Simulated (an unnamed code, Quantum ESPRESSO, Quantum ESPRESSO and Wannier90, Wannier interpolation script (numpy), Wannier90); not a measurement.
# MnAs: anomalous Hall and Nernst conductivities from Wannier functions

How large a transverse current does the Berry curvature of MnAs drive, and how does it follow the filling?

Calculated with Quantum ESPRESSO and Wannier90; PBE, plane waves, spinors with spin–orbit coupling; Wannier interpolation.

The database entry behind the starting cell differs from later determinations by our own check (0.1 to 0.3 % short, probably kX units), so it need not match the best structure at ambient conditions.

## 1. The structure

The structure is hexagonal, space group P6_3/mmc (No. 194). Conventional cell: a = 3.710 Å, b = 3.710 Å, c = 5.691 Å, α = 90.00°, β = 90.00°, γ = 120.00°. Nearest to Mn lie 6 As at 2.57 Å and 2 Mn at 2.85 Å. Nearest to As lie 6 Mn at 2.57 Å. Farther neighbours are not listed.

The cell is taken from the Crystallography Open Database. 

## 2. SCF on spinors

Without spin–orbit coupling the anomalous Hall conductivity of a collinear magnet vanishes, so the run uses two-component states. It also sets the energy scale for the windows of the Wannier step. With the coupling on, the direction of the moments lowers the symmetry and decides which components may be finite.

Starting order: parallel moments, majority spin along (0.00, 0.00, 1.00).

The input, scf.in:

```
&control
  calculation = 'scf', prefix = 'w', outdir = './tmp', pseudo_dir = './pseudo'
/
&system
  ibrav = 0, nat = 4, ntyp = 2
  ecutwfc = 82
  occupations = 'smearing', smearing = 'fd', degauss = 0.003675
  nbnd = 91
  noncolin = .true., lspinorb = .true.
  starting_magnetization(1) = 0.350, angle1(1) = 0.0000, angle2(1) = 0.0000
/
&electrons
  conv_thr = 1e-09, mixing_beta = 0.4, mixing_mode = 'plain', electron_maxstep = 100
/
CELL_PARAMETERS angstrom
 3.71000000 0.00000000 0.00000000
 -1.85500000 3.21295425 0.00000000
 0.00000000 0.00000000 5.69100000
ATOMIC_SPECIES
 Mn 1.0 Mn.upf
 As 1.0 As.upf
ATOMIC_POSITIONS crystal
 Mn 0.00000000 0.00000000 0.00000000
 Mn 0.00000000 0.00000000 0.50000000
 As 0.33333333 0.66666667 0.25000000
 As 0.66666667 0.33333333 0.75000000
K_POINTS automatic
 7 7 4 0 0 0
```

Started as:

```sh
$ OMP_NUM_THREADS=1 mpirun -n 4 pw.x -nk 4 -in scf.in > scf.out
```

The log of the run:

```text
[excerpt: banner, timings and solver notes left out]
Program PWSCF v.7.5 starts
     bravais-lattice index     =            0
     lattice parameter (alat)  =       7.0109  a.u.
     unit-cell volume          =     457.7872 (a.u.)^3
     number of atoms/cell      =            4
     number of atomic types    =            2
     number of electrons       =        60.00
     number of Kohn-Sham states=           91
     kinetic-energy cutoff     =      82.0000  Ry
     charge density cutoff     =     328.0000  Ry
     scf convergence threshold =      1.0E-09
     mixing beta               =       0.4000
     number of iterations used =            8  plain     mixing
     Exchange-correlation= PBE
                           (   1   4   3   4   0   0   0)
     Noncollinear calculation with spin-orbit
     celldm(1)=   7.010884  celldm(2)=   0.000000  celldm(3)=   0.000000
     celldm(4)=   0.000000  celldm(5)=   0.000000  celldm(6)=   0.000000
     crystal axes: (cart. coord. in units of alat)
               a(1) = (   1.000000   0.000000   0.000000 )
               a(2) = (  -0.500000   0.866025   0.000000 )
               a(3) = (   0.000000   0.000000   1.533962 )
     reciprocal axes: (cart. coord. in units 2 pi/alat)
               b(1) = (  1.000000  0.577350 -0.000000 )
               b(2) = (  0.000000  1.154701  0.000000 )
               b(3) = (  0.000000 -0.000000  0.651907 )
     PseudoPot. # 1 for Mn read from file:
     ./pseudo/Mn.upf
     Pseudo is Norm-conserving + core correction, Zval = 15.0
     Generated using ONCVPSP code by D. R. Hamann
     PseudoPot. # 2 for As read from file:
     ./pseudo/As.upf
     Pseudo is Norm-conserving + core correction, Zval = 15.0
     Generated using ONCVPSP code by D. R. Hamann
     atomic species   valence    mass     pseudopotential
     Mn               15.00     1.00000     Mn( 1.00)
     As               15.00     1.00000     As( 1.00)
     24 Sym. Ops., with inversion, found (12 have fractional translation)
   Cartesian axes
     site n.     atom                  positions (alat units)
         1        Mn     tau(   1) = (   0.0000000   0.0000000   0.0000000  )
         2        Mn     tau(   2) = (   0.0000000   0.0000000   0.7669811  )
         3        As     tau(   3) = (  -0.0000000   0.5773503   0.3834906  )
         4        As     tau(   4) = (   0.5000000   0.2886751   1.1504717  )
     number of k points=    24  Fermi-Dirac smearing, width (Ry)=  0.0037
                       cart. coord. in units 2pi/alat
[... cut ...]
     7.7798   8.1902   8.2823   8.6454   8.6832   9.2182   9.5515   9.6884
    10.1526  10.2944  10.7897  10.8383  10.9814  11.0804  11.1217  11.3742
    11.5384  11.7240  12.1205  12.7757  13.6323  14.0745  14.3413  14.4419
    14.5312  14.6650  14.7402  15.0315  15.3174  15.4955  16.4249  16.8166
    17.8488  18.9614  20.0874  20.6414  21.3259  21.5025  21.8031  22.0194
    22.5054  22.8142  22.9415  23.2557  24.2477  24.5227  24.5952  25.1036
    26.0603  26.3750  27.6604
          k = 0.2857 0.4949-0.3260 (  5756 PWs)   bands (ev):
   -67.5531 -67.5531 -64.2628 -64.2628 -37.0118 -37.0115 -36.3901 -36.3901
   -36.0882 -36.0878 -33.2620 -33.2615 -32.8254 -32.8254 -32.5366 -32.5360
   -22.6750 -22.6747 -22.6713 -22.6713 -22.6710 -22.6708 -22.6547 -22.6545
   -21.9537 -21.9534 -21.9475 -21.9471 -21.9458 -21.9456 -21.9396 -21.9382
   -21.9370 -21.9357 -21.9174 -21.9173   2.6318   2.6382   2.7083   2.7147
     8.0189   8.0361   8.3617   8.3768   8.9890   9.0478   9.4135   9.4803
     9.8298   9.8528  10.7920  10.8185  11.2766  11.2897  11.3179  11.3636
    11.6528  11.6580  12.1558  12.1689  13.9131  13.9164  14.3354  14.3385
    14.6452  14.6826  15.1724  15.2135  15.9298  15.9853  17.3751  17.3965
    19.0282  19.0565  19.6504  19.6781  20.4871  20.5434  21.1904  21.2564
    22.3960  22.4205  22.9001  22.9051  23.4485  23.4666  23.7916  23.8093
    26.7075  26.7353  27.0683
     the Fermi energy is    13.5370 ev
!    total energy              =    -859.85223667 Ry
     estimated scf accuracy    <          5.9E-10 Ry
     smearing contrib. (-TS)   =      -0.00126922 Ry
     internal energy E=F+TS    =    -859.85096744 Ry
     The total energy is F=E-TS. E is the sum of the following terms:
     one-electron contribution =    -401.07670129 Ry
     hartree contribution      =     231.79929773 Ry
     xc contribution           =    -168.38356613 Ry
     ewald contribution        =    -522.18999775 Ry
     total magnetization       =     0.00    -0.00     6.43 Bohr mag/cell
     absolute magnetization    =     7.23 Bohr mag/cell
     convergence has been achieved in  11 iterations
     XML data file, charge density, pseudopotentials, collected wavefunctions
     Called by init_run:
     Called by electrons:
     Called by c_bands:
     Called by *egterg:
     Called by h_psi:
                                        0.00s GPU  (     310 calls)
     General routines
     Parallel routines
=------------------------------------------------------------------------------=
   JOB DONE.
=------------------------------------------------------------------------------=
=------------------------------------------------------------------------------=
   JOB DONE.
=------------------------------------------------------------------------------=
```

It took 2.2 min on 4 MPI ranks of Arm Neoverse V2, shared host.

Read from the output:

```
Fermi energy           : 13.54 eV
magnetization          : 0, 0, 6.43 μB
absolute magnetization : 7.23 μB
```

Spin moment in the sphere by atom:

```csv
atom,x (μB),y (μB),z (μB),size
Mn1,0.00,0.00,3.24,3.24
Mn2,0.00,0.00,3.24,3.24
As3,0.00,0.00,-0.13,0.13
As4,0.00,0.00,-0.13,0.13
```

The run ends ferromagnetic, in the typed pattern.

## 3. Reference path

A path that lies mostly off the mesh serves as the test of the interpolation.

The input, bands.in:

```
&control
  calculation = 'bands', prefix = 'w', outdir = './tmp', pseudo_dir = './pseudo', verbosity = 'low'
/
&system
  ibrav = 0, nat = 4, ntyp = 2
  ecutwfc = 82
  occupations = 'smearing', smearing = 'fd', degauss = 0.003675
  nbnd = 91
  noncolin = .true., lspinorb = .true.
  starting_magnetization(1) = 0.350, angle1(1) = 0.0000, angle2(1) = 0.0000
/
&electrons
  conv_thr = 1e-09, mixing_beta = 0.4, mixing_mode = 'plain', electron_maxstep = 100, diago_full_acc = .true.
/
CELL_PARAMETERS angstrom
 3.71000000 0.00000000 0.00000000
 -1.85500000 3.21295425 0.00000000
 0.00000000 0.00000000 5.69100000
ATOMIC_SPECIES
 Mn 1.0 Mn.upf
 As 1.0 As.upf
ATOMIC_POSITIONS crystal
 Mn 0.00000000 0.00000000 0.00000000
 Mn 0.00000000 0.00000000 0.50000000
 As 0.33333333 0.66666667 0.25000000
 As 0.66666667 0.33333333 0.75000000
K_POINTS crystal_b
6
 0.00000000 0.00000000 0.00000000 10
 0.50000000 -0.00000000 0.00000000 10
 0.33333333 0.33333333 0.00000000 10
 0.00000000 0.00000000 0.00000000 10
 0.00000000 0.00000000 0.50000000 10
 0.50000000 -0.00000000 0.50000000 10
```

Started as:

```sh
$ OMP_NUM_THREADS=1 mpirun -n 4 pw.x -nk 4 -in bands.in > bands.out
```

The log of the run:

```text
[excerpt: banner, timings and solver notes left out]
[banner, memory and clock lines left out]
     bravais-lattice index     =            0
     lattice parameter (alat)  =       7.0109  a.u.
     unit-cell volume          =     457.7872 (a.u.)^3
     number of atoms/cell      =            4
     number of atomic types    =            2
     number of electrons       =        60.00
     number of Kohn-Sham states=           91
     kinetic-energy cutoff     =      82.0000  Ry
     charge density cutoff     =     328.0000  Ry
     Exchange-correlation= PBE
[...]
7.4762   7.4762   7.7620   7.7620   9.8481   9.8481   9.9259   9.9259
    10.8664  10.8664  11.0807  11.0807  11.1078  11.1078  11.1784  11.1784
    11.4587  11.4587  13.5044  13.5044  13.9105  13.9105  14.5687  14.5687
    14.6935  14.6935  14.7428  14.7428  15.6668  15.6668  16.5673  16.5673
    17.5585  17.5585  18.0682  18.0682  19.9554  19.9554  20.9092  20.9092
    23.6174  23.6174  24.2194  24.2194  25.3095  25.3095  25.9531  25.9531
    27.7201  27.7201  27.9157
     XML data file, pseudopotentials, collected wavefunctions
                                        0.00s GPU  (     648 calls)
                                        0.00s GPU  (     648 calls)
```

It took 3.8 min on 4 MPI ranks; 15 min of CPU time.

## 4. States on the Wannier mesh

This interface needs every point of a uniform mesh, without symmetry, and many empty states for the outer window.

The input, nscf.in:

```
&control
  calculation = 'nscf', prefix = 'w', outdir = './tmp', pseudo_dir = './pseudo', verbosity = 'low'
/
&system
  ibrav = 0, nat = 4, ntyp = 2
  ecutwfc = 82
  occupations = 'smearing', smearing = 'fd', degauss = 0.003675
  nbnd = 142
  noncolin = .true., lspinorb = .true.
  starting_magnetization(1) = 0.350, angle1(1) = 0.0000, angle2(1) = 0.0000
  nosym = .true., noinv = .true.
/
&electrons
  conv_thr = 1e-09, mixing_beta = 0.4, mixing_mode = 'plain', electron_maxstep = 100, diago_full_acc = .true.
/
CELL_PARAMETERS angstrom
 3.71000000 0.00000000 0.00000000
 -1.85500000 3.21295425 0.00000000
 0.00000000 0.00000000 5.69100000
ATOMIC_SPECIES
 Mn 1.0 Mn.upf
 As 1.0 As.upf
ATOMIC_POSITIONS crystal
 Mn 0.00000000 0.00000000 0.00000000
 Mn 0.00000000 0.00000000 0.50000000
 As 0.33333333 0.66666667 0.25000000
 As 0.66666667 0.33333333 0.75000000
K_POINTS crystal
48
 0.0000000000 0.0000000000 0.0000000000 0.02083333
 0.0000000000 0.0000000000 0.3333333333 0.02083333
 0.0000000000 0.0000000000 0.6666666667 0.02083333
 ... (the rest of the uniform mesh)
```

Started as:

```sh
$ OMP_NUM_THREADS=1 mpirun -n 4 pw.x -nk 4 -in nscf.in > nscf.out
```

The log of the run:

```text
[excerpt: banner, timings and solver notes left out]
[banner, memory and clock lines left out]
     bravais-lattice index     =            0
     lattice parameter (alat)  =       7.0109  a.u.
     unit-cell volume          =     457.7872 (a.u.)^3
     number of atoms/cell      =            4
     number of atomic types    =            2
     number of electrons       =        60.00
     number of Kohn-Sham states=          142
     kinetic-energy cutoff     =      82.0000  Ry
     charge density cutoff     =     328.0000  Ry
[...]
33.3548  33.7604  34.7283  34.9980  35.0048  35.0162  35.1767  35.3126
    35.7653  36.3467  37.0636  37.2394  37.3698  37.5198  37.9925  38.0957
    38.4202  38.7713  38.9250  39.2078  39.7397  40.0578  40.1777  40.3517
    40.6591  40.8615  41.9192  42.0441  42.1274  42.1583  42.3646  42.7808
    43.3771  43.5094  43.5964  43.7331  43.7845  44.1944
     the Fermi energy is    13.5762 ev
     (compare with:    13.5370 eV, computed in scf)
     XML data file, pseudopotentials, collected wavefunctions
                                        0.00s GPU  (     511 calls)
                                        0.00s GPU  (     511 calls)
```

It took 5.7 min on 4 MPI ranks; 23 min of CPU time.

## 5. The interface to Wannier90

Overlaps between neighbouring points give spreads and the position operator; the spin matrices serve the spin current.

The input, pw2wan.in:

```
&inputpp
  outdir = './tmp', prefix = 'w', seedname = 'w'
  write_mmn = .true., write_amn = .true., write_spn = .true., spn_formatted = .true.
/
```

Started as:

```sh
$ OMP_NUM_THREADS=1 mpirun -n 4 pw2wannier90.x -in pw2wan.in > pw2wannier90.out
```

The log of the run:

```text
[excerpt: banner, timings and solver notes left out]
[banner, memory and clock lines left out]
     Reading nscf_save data
     ./tmp/w.save/
     IMPORTANT: XC functional enforced from input :
     Exchange-correlation= PBE
                           (   1   4   3   4   0   0   0)
     Any further DFT definition will be discarded
     Please, verify this is what you really want
     Reading collected, re-writing distributed wavefunctions
      Spin CASE ( non-collinear )
  Wannier mode is: standalone
  -----------------
  *** Reading nnkp
  -----------------
[...]
0.000000    0.000000    0.000000  1  1  1    1.000000
[... cut ...]
  *** Compute  A projections
  Number of local k points =       48
  AMN calculated
  ---------------
  *** Compute  M
  ---------------
  Number of local k points =       48
  MMN calculated
  ------------------
  *** Compute  Spin
  ------------------
  Number of local k points =       48
  SPIN calculated
  *** Orbital terms are not computed
  *** SHC terms are not computed
  ----------------
  *** Write bands
  ----------------
  *** Plot info is not printed
  *** Parity info is not printed
  ------------
  *** Stop pp
  ------------
     Internal routines:
     Internal routines:
```

It took 57 s on 4 MPI ranks.

## 6. Wannier90

The subspace is chosen for smoothness across the zone with the frozen states kept; with no localisation steps the functions are the projections of the trial orbitals on that subspace.

The input, w.win:

```
num_wann = 52
num_bands = 106
exclude_bands = 1-36
dis_win_max = 44.14
dis_froz_max = 16.54
dis_num_iter = 40
dis_conv_tol = 1e-7
dis_mix_ratio = 0.8
num_iter = 0
conv_tol = 1e-6
conv_window = 4
num_print_cycles = 50
guiding_centres = true
spinors = true
spn_formatted = true
write_u_matrices = true
begin projections
f=0.000000,0.000000,0.000000:s;p;d
f=0.000000,0.000000,0.500000:s;p;d
f=0.333333,0.666667,0.250000:s;p
f=0.666667,0.333333,0.750000:s;p
end projections
begin unit_cell_cart
ang
 3.71000000 0.00000000 0.00000000
 -1.85500000 3.21295425 0.00000000
 0.00000000 0.00000000 5.69100000
end unit_cell_cart
begin atoms_frac
Mn 0.00000000 0.00000000 0.00000000
Mn 0.00000000 0.00000000 0.50000000
As 0.33333333 0.66666667 0.25000000
As 0.66666667 0.33333333 0.75000000
end atoms_frac
mp_grid = 4 4 3
begin kpoints
 0.0000000000 0.0000000000 0.0000000000
 0.0000000000 0.0000000000 0.3333333333
 0.0000000000 0.0000000000 0.6666666667
 ... (the rest of the uniform mesh)
end kpoints
```

Started as:

```sh
$ OMP_NUM_THREADS=1 mpirun -n 4 wannier90.x w > wannier90.out
```

The log of the run:

```text
[excerpt: banners, tables of k-points and intermediate centres left out]
                                    SYSTEM
                                    ------
                              Lattice Vectors (Ang)
                    a_1     3.710000   0.000000   0.000000
                    a_2    -1.855000   3.212954   0.000000
                    a_3     0.000000   0.000000   5.691000
                   Unit Cell Volume:      67.83706  (Ang^3)
                        Reciprocal-Space Vectors (Ang^-1)
                    b_1     1.693581   0.977789  -0.000000
                    b_2     0.000000   1.955579   0.000000
                    b_3     0.000000  -0.000000   1.104056
 *----------------------------------------------------------------------------*
 |   Site       Fractional Coordinate          Cartesian Coordinate (Ang)     |
 +----------------------------------------------------------------------------+
 | mn   1   0.00000   0.00000   0.00000   |    0.00000   0.00000   0.00000    |
 | mn   2   0.00000   0.00000   0.50000   |    0.00000   0.00000   2.84550    |
 | as   1   0.33333   0.66667   0.25000   |   -0.00000   2.14197   1.42275    |
 | as   2   0.66667   0.33333   0.75000   |    1.85500   1.07098   4.26825    |
 *----------------------------------------------------------------------------*
[... cut ...]
  WF centre and spread   34  (  0.000000,  0.000000,  2.845500 )     0.77582857
  WF centre and spread   35  (  0.000000,  0.000000,  2.845500 )     0.60585974
  WF centre and spread   36  ( -0.000000, -0.000000,  2.845500 )     0.77582868
  WF centre and spread   37  ( -0.000017,  2.141979,  1.422750 )     1.11816061
  WF centre and spread   38  ( -0.000017,  2.141979,  1.422750 )     1.10982550
  WF centre and spread   39  ( -0.000001,  2.141970,  1.422750 )     1.46314636
  WF centre and spread   40  ( -0.000002,  2.141970,  1.422750 )     1.36272898
  WF centre and spread   41  (  0.000016,  2.029349,  1.422750 )     1.49881728
  WF centre and spread   42  (  0.000015,  2.024495,  1.422750 )     1.40559853
  WF centre and spread   43  ( -0.000001,  2.258344,  1.422750 )     1.49886688
  WF centre and spread   44  ( -0.000001,  2.263177,  1.422750 )     1.40562823
  WF centre and spread   45  (  1.855017,  1.070975,  4.268250 )     1.11816060
  WF centre and spread   46  (  1.855017,  1.070975,  4.268250 )     1.10982549
  WF centre and spread   47  (  1.855001,  1.070984,  4.268250 )     1.46314635
  WF centre and spread   48  (  1.855002,  1.070984,  4.268250 )     1.36272897
  WF centre and spread   49  (  1.854984,  1.183606,  4.268250 )     1.49881727
  WF centre and spread   50  (  1.854985,  1.188459,  4.268250 )     1.40559853
  WF centre and spread   51  (  1.855001,  0.954610,  4.268250 )     1.49886688
  WF centre and spread   52  (  1.855001,  0.949778,  4.268250 )     1.40562822
  Sum of centres and spreads ( 14.840000, 25.703634, 96.747000 )    70.19501691
         Spreads (Ang^2)       Omega I      =    41.808305108
        ================       Omega D      =     0.006796121
                               Omega OD     =    28.379915732
    Final Spread (Ang^2)       Omega Total  =    70.195016961
 Writing checkpoint file w.chk... done
 *---------------------------------------------------------------------------*
 |                               PLOTTING                                    |
 *---------------------------------------------------------------------------*
 *===========================================================================*
 *===========================================================================*
 All done: wannier90 exiting
```

Wannier90's subspace iteration was stopped at its cap, which is common practice; the check of the interpolation is the first test of the model.

Numbers from this step:

```yaml
gauge_invariant_spread: 41.81 Å²
diagonal_spread: 0.006796 Å²
off_diagonal_spread: 28.38 Å²
total_spread: 70.20 Å²
```

[end of part 1 of 3]

[Logs and program files are shortened in this print: banners, set-up blocks, solver, clock and traceback lines can be left out without a mark of their own.]

[Logs are printed without paths, hosts, clocks, repeated set-up lines and the standing remarks that a program may print on its own settings, such as how far it seeks lower states.]

[Hosts, paths, dates, database ids (printed as entryN), source tags and the programs' standing remarks are cut or masked in the printed files.]

[Where a cell is said to come from a database of computed structures, the database is the Materials Project.]

[Lattice constants of own cells that a recipe calls measured were typed without a cited source.]
